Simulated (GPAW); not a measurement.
# Se: second-harmonic generation and kin

Aim: the second-order susceptibility of Se, which has no centre of inversion.

Program: GPAW 26.7.0. Level of theory: DFT, LDA, plane-wave PAW (GPAW data sets), scalar-relativistic, independent-particle second-harmonic generation. Results are calculated unless marked as measured.

## (1) Set-up

The structure is trigonal, space group P3_121 (No. 152). The conventional cell has a = 4.366 Å, b = 4.366 Å, c = 4.954 Å, α = 90.00°, β = 90.00°, γ = 120.00°. Nearest to Se lie 2 Se at 2.37 Å.

## (2) Ground state

First the ground state: is it a metal or has it a gap?

This step: DFT, LDA, plane-wave PAW (GPAW data sets), scalar-relativistic, ground state (GPAW 26.7.0).

The input, gs.py:

```python
from ase import Atoms
from ase.dft.bandgap import bandgap
from gpaw import GPAW, PW, FermiDirac

atoms = Atoms(['Se', 'Se', 'Se'],
              cell=[[4.36620000, 0.00000000, 0.00000000],
                    [-2.18310000, 3.78124012, 0.00000000],
                    [0.00000000, 0.00000000, 4.95360000]],
              scaled_positions=[[0.77460000, 0.77460000, 0.00000000],
                                [0.00000000, 0.22540000, 0.66666667],
                                [0.22540000, 0.00000000, 0.33333333]],
              pbc=[True, True, True])
atoms.calc = GPAW(mode=PW(500), xc='LDA', kpts={'size': (6, 6, 5), 'gamma': True},
                  occupations=FermiDirac(0.05), maxiter=150, txt='gs.txt')
print('energy (eV)', atoms.get_potential_energy())
print('Fermi level (eV)', atoms.calc.get_fermi_level())
print('valence electrons', atoms.calc.get_number_of_electrons())
print('gap (eV)', bandgap(atoms.calc, output=None)[0])
print('direct gap (eV)', bandgap(atoms.calc, direct=True, output=None)[0])
atoms.calc.write('gs.gpw')
```

On the command line:

```console
$ OMP_NUM_THREADS=1 python gs.py
```

Numbers of over 12 decimals in the logs are rounded to 6 here.

What it wrote:

```text
__  _  _
 | _ |_)|_||  |
 |__||  | ||/\| - 26.7.0

Versions:
  Python: 3.12.14
  ASE:    3.29.0
  Numpy:  2.5.5
  Scipy:  1.18.1
  Libxc:  7.0.0

Input parameters:
  mode=PW(ecut=500.0),
  kpts=MonkhorstPack(size=(6, 6, 5), gamma=True),
  maxiter=150,
  occupations=Occupations(name='fermi-dirac', width=0.05, fixmagmom=False),
  xc=XC(name='LDA')

Diagonalizing LCAO Hamiltonian
Converting LCAO to pw mode

       Se

[...]
|         10 |         5.983 |     0.000 |
|         11 |         6.280 |     0.000 |

Gap: 1.180 eV
Transition (v -> c):
  (s=0, k=75, n=8, [0.33, 0.50, 0.40]) -> (s=0, k=2, n=9, [0.00, 0.00, 0.40])
Direct/indirect transitions are different
Direct gap: 1.406 eV
Transition at: (s=0, k=70, n=8, [0.33, 0.33, 0.40])

--- standard output ---
energy (eV) -12.306692
Fermi level (eV) 4.723823
valence electrons 18.0
gap (eV) 1.180062
direct gap (eV) 1.406405
[key lines of the parts left out:]
Converged in 10 steps
Free energy:     -12.306693
dipole moment: (-8.062290, -13.964295, -18.293875)  # |e|*Ang
```

Elapsed: 31 s, on 1 thread of Arm Neoverse V2, shared host; peak memory 0.2 GiB.

Numbers from this step:

| Property | Result |
| --- | --- |
| energy | -12.31 eV |
| Fermi energy | 4.724 eV |
| gap on the k-mesh | 1.180 eV |
| direct gap on the mesh | 1.406 eV |
| electrons | 18 |

There is a gap, 1.18 eV on this mesh (points off the mesh can give less).

## (3) Momentum matrix elements

First the matrix elements, on the mesh without point-group folding.

This step: DFT, LDA, plane-wave PAW (GPAW data sets), scalar-relativistic, bands at fixed density, momentum matrix elements (GPAW 26.7.0).

The input, nlo.py:

```python
from ase.dft.bandgap import bandgap
from gpaw import GPAW, FermiDirac
from gpaw.nlopt.matrixel import make_nlodata

calc = GPAW('gs.gpw').fixed_density(kpts={'size': (12, 12, 6), 'gamma': True}, nbands=28, convergence={'bands': 22},
                                    occupations=FermiDirac(0.001), symmetry={'point_group': False, 'time_reversal': True}, txt='nlo.txt')
print('gap (eV)', bandgap(calc, output=None)[0])
print('direct gap (eV)', bandgap(calc, direct=True, output=None)[0])
calc.write('nlo.gpw', mode='all')
make_nlodata('nlo.gpw', ni=0, nf=22).write('mml.npz')
```

On the command line:

```console
$ OMP_NUM_THREADS=1 python nlo.py
```

What it wrote:

```text
Diagonalizing LCAO Hamiltonian
Converting LCAO to pw mode
convergence criteria:
- Maximum integral of absolute [eigenst]ate change: 4e-08 eV^2 / valence electron
maximum number of iterations: 150

SCF iterations
|iter     |      energy | eigst |  dens |
|iter:   1||             | +2.18 |       |
|iter:   2||             | +0.89 |       |
|iter:   3||             | -0.88 |       |
|iter:   4||             | -2.36 |       |
|iter:   5||             | -3.85 |       |
|iter:   6||             | -5.08 |       |
|iter:   7||             | -6.53 |       |
[...]
Timing:                                       incl.     excl.
--------------------------------------------------------------------
Compute the momentum matrix elements:         7.649     0.009   0.1% |
 Contribution from PAW corrections:           2.026     2.026  26.5% |----------|
 Contribution from pseudo wave functions:     5.614     5.614  73.4% |----------------------------|
Get energies and fermi levels:                0.001     0.001   0.0% |
Other:                                        0.000     0.000   0.0% |
--------------------------------------------------------------------
Total:                                                  7.650 100.0%
```

It took 4.8 min on 1 thread; peak memory 0.8 GiB.

This step gave:

| Property | Result |
| --- | --- |
| direct gap on the mesh | 1.124 eV |

## (4) Second-harmonic generation

χ(2) couples two photons to one and vanishes in a crystal with a centre of inversion.

This step: DFT, LDA, plane-wave PAW (GPAW data sets), scalar-relativistic, independent-particle second-harmonic generation (GPAW 26.7.0).

The input, shg.py:

```python
import numpy as np
from gpaw.mpi import world
from gpaw.nlopt.basic import NLOData
from gpaw.nlopt.shg import get_shg

nlodata = NLOData.load('mml.npz', comm=world)
w = np.linspace(0.05, 6, 121)
for pol in ['xxx', 'xyz']:
    x = get_shg(nlodata, freqs=w, eta=0.05, pol=pol, eshift=0.5, gauge='lg', out_name=f'shg_{pol}.npy')
    np.savetxt(f'shg_{pol}.txt', np.c_[w, x[1].real * 1e12, x[1].imag * 1e12], fmt='%.5g', header='eV, Re and Im chi(2) in pm/V')
```

On the command line:

```console
$ OMP_NUM_THREADS=1 python shg.py
```

What it wrote:

```text

--- standard output ---
Calculating SHG spectrum (in 1 cores).
Calculation in the lg gauge for element xxx.
At least 57.96 MB of memory is required.
41.019075s |----------------------------------------| Time: 20.379s
Timing:                                   incl.     excl.
----------------------------------------------------------------
Compute generalized derivative:           0.019     0.019   0.1% |
Gather data from cores:                   0.000     0.000   0.0% |
Load and distribute the data:             0.001     0.001   0.0% |
[...]
Timing:                                   incl.     excl.
----------------------------------------------------------------
Compute generalized derivative:           0.116     0.116   0.6% |
Gather data from cores:                   0.000     0.000   0.0% |
Load and distribute the data:             0.000     0.000   0.0% |
Position matrix elements calculation:     0.028     0.028   0.1% |
Sum over bands:                          20.367    20.367  99.3% |---------------------------------------|
Other:                                    0.005     0.005   0.0% |
----------------------------------------------------------------
Total:                                             20.517 100.0%
```

Elapsed: 42 s, on 1 thread; peak memory 0.1 GiB.

Numbers from this step:

```
largest chi(2) component at low energy : 291.7 pm/V
largest chi(2) at a resonance          : 1340 pm/V
```

The |χ(2)(−2ω;ω,ω)| by pump photon energy:

```
pump photon energy (eV)  xxx (pm/V)  xyz (pm/V)
                   0.25         307        12.4
                   0.50         367        18.5
                   0.75         581        38.0
                   1.00         700         127
                   1.25         468         512
                   1.50        1142         452
                   1.75         873         237
                   2.00         811        72.7
                   2.25         791         161
                   2.50         682         177
                   2.75         688         108
                   3.00         515         109
                   3.25         440         307
                   3.50         468         333
                   3.75        81.0         171
                   4.00         179         119
                   4.25         263         205
                   4.50         267        34.0
                   4.75         141         111
                   5.00         106        87.2
                   5.25        72.3         123
                   5.50        47.5        23.4
                   5.75        11.4        15.6
                   6.00        39.1        37.6
```

## (5) Results

| Item | Value |
| --- | --- |
| largest chi(2) component at low energy (second-harmonic generation, xxx, scissors 0.5 eV) | 292 pm/V |

**Reading.** The largest component at low energy is 292 pm/V with a scissors shift of 0.5 eV; the highest resonance of the components run reaches 1340 pm/V on the program's fine grid, a height that hangs on mesh and broadening. Heights and fine structure depend on the k-mesh and the broadening typed. These are independent-particle sums without local fields or excitons; the scissors shift is typed, and χ(2) falls as the gap grows. Second-order sums converge slowly in k, and this mesh is coarse, so single components can be off by a large factor. Besides steps told in other documents, this task had 2 runs with a known fault of program or setting; those not told in a step above aren't shown.

[Machine, clock and banner lines and Python warnings are left out of the logs.]

[Logs are printed without paths, hosts, clocks, repeated set-up lines and the standing remarks that a program may print on its own settings, such as how far it seeks lower states.]

[Hosts, paths, dates, database ids (printed as entryN), source tags and the programs' standing remarks are cut or masked in the printed files.]
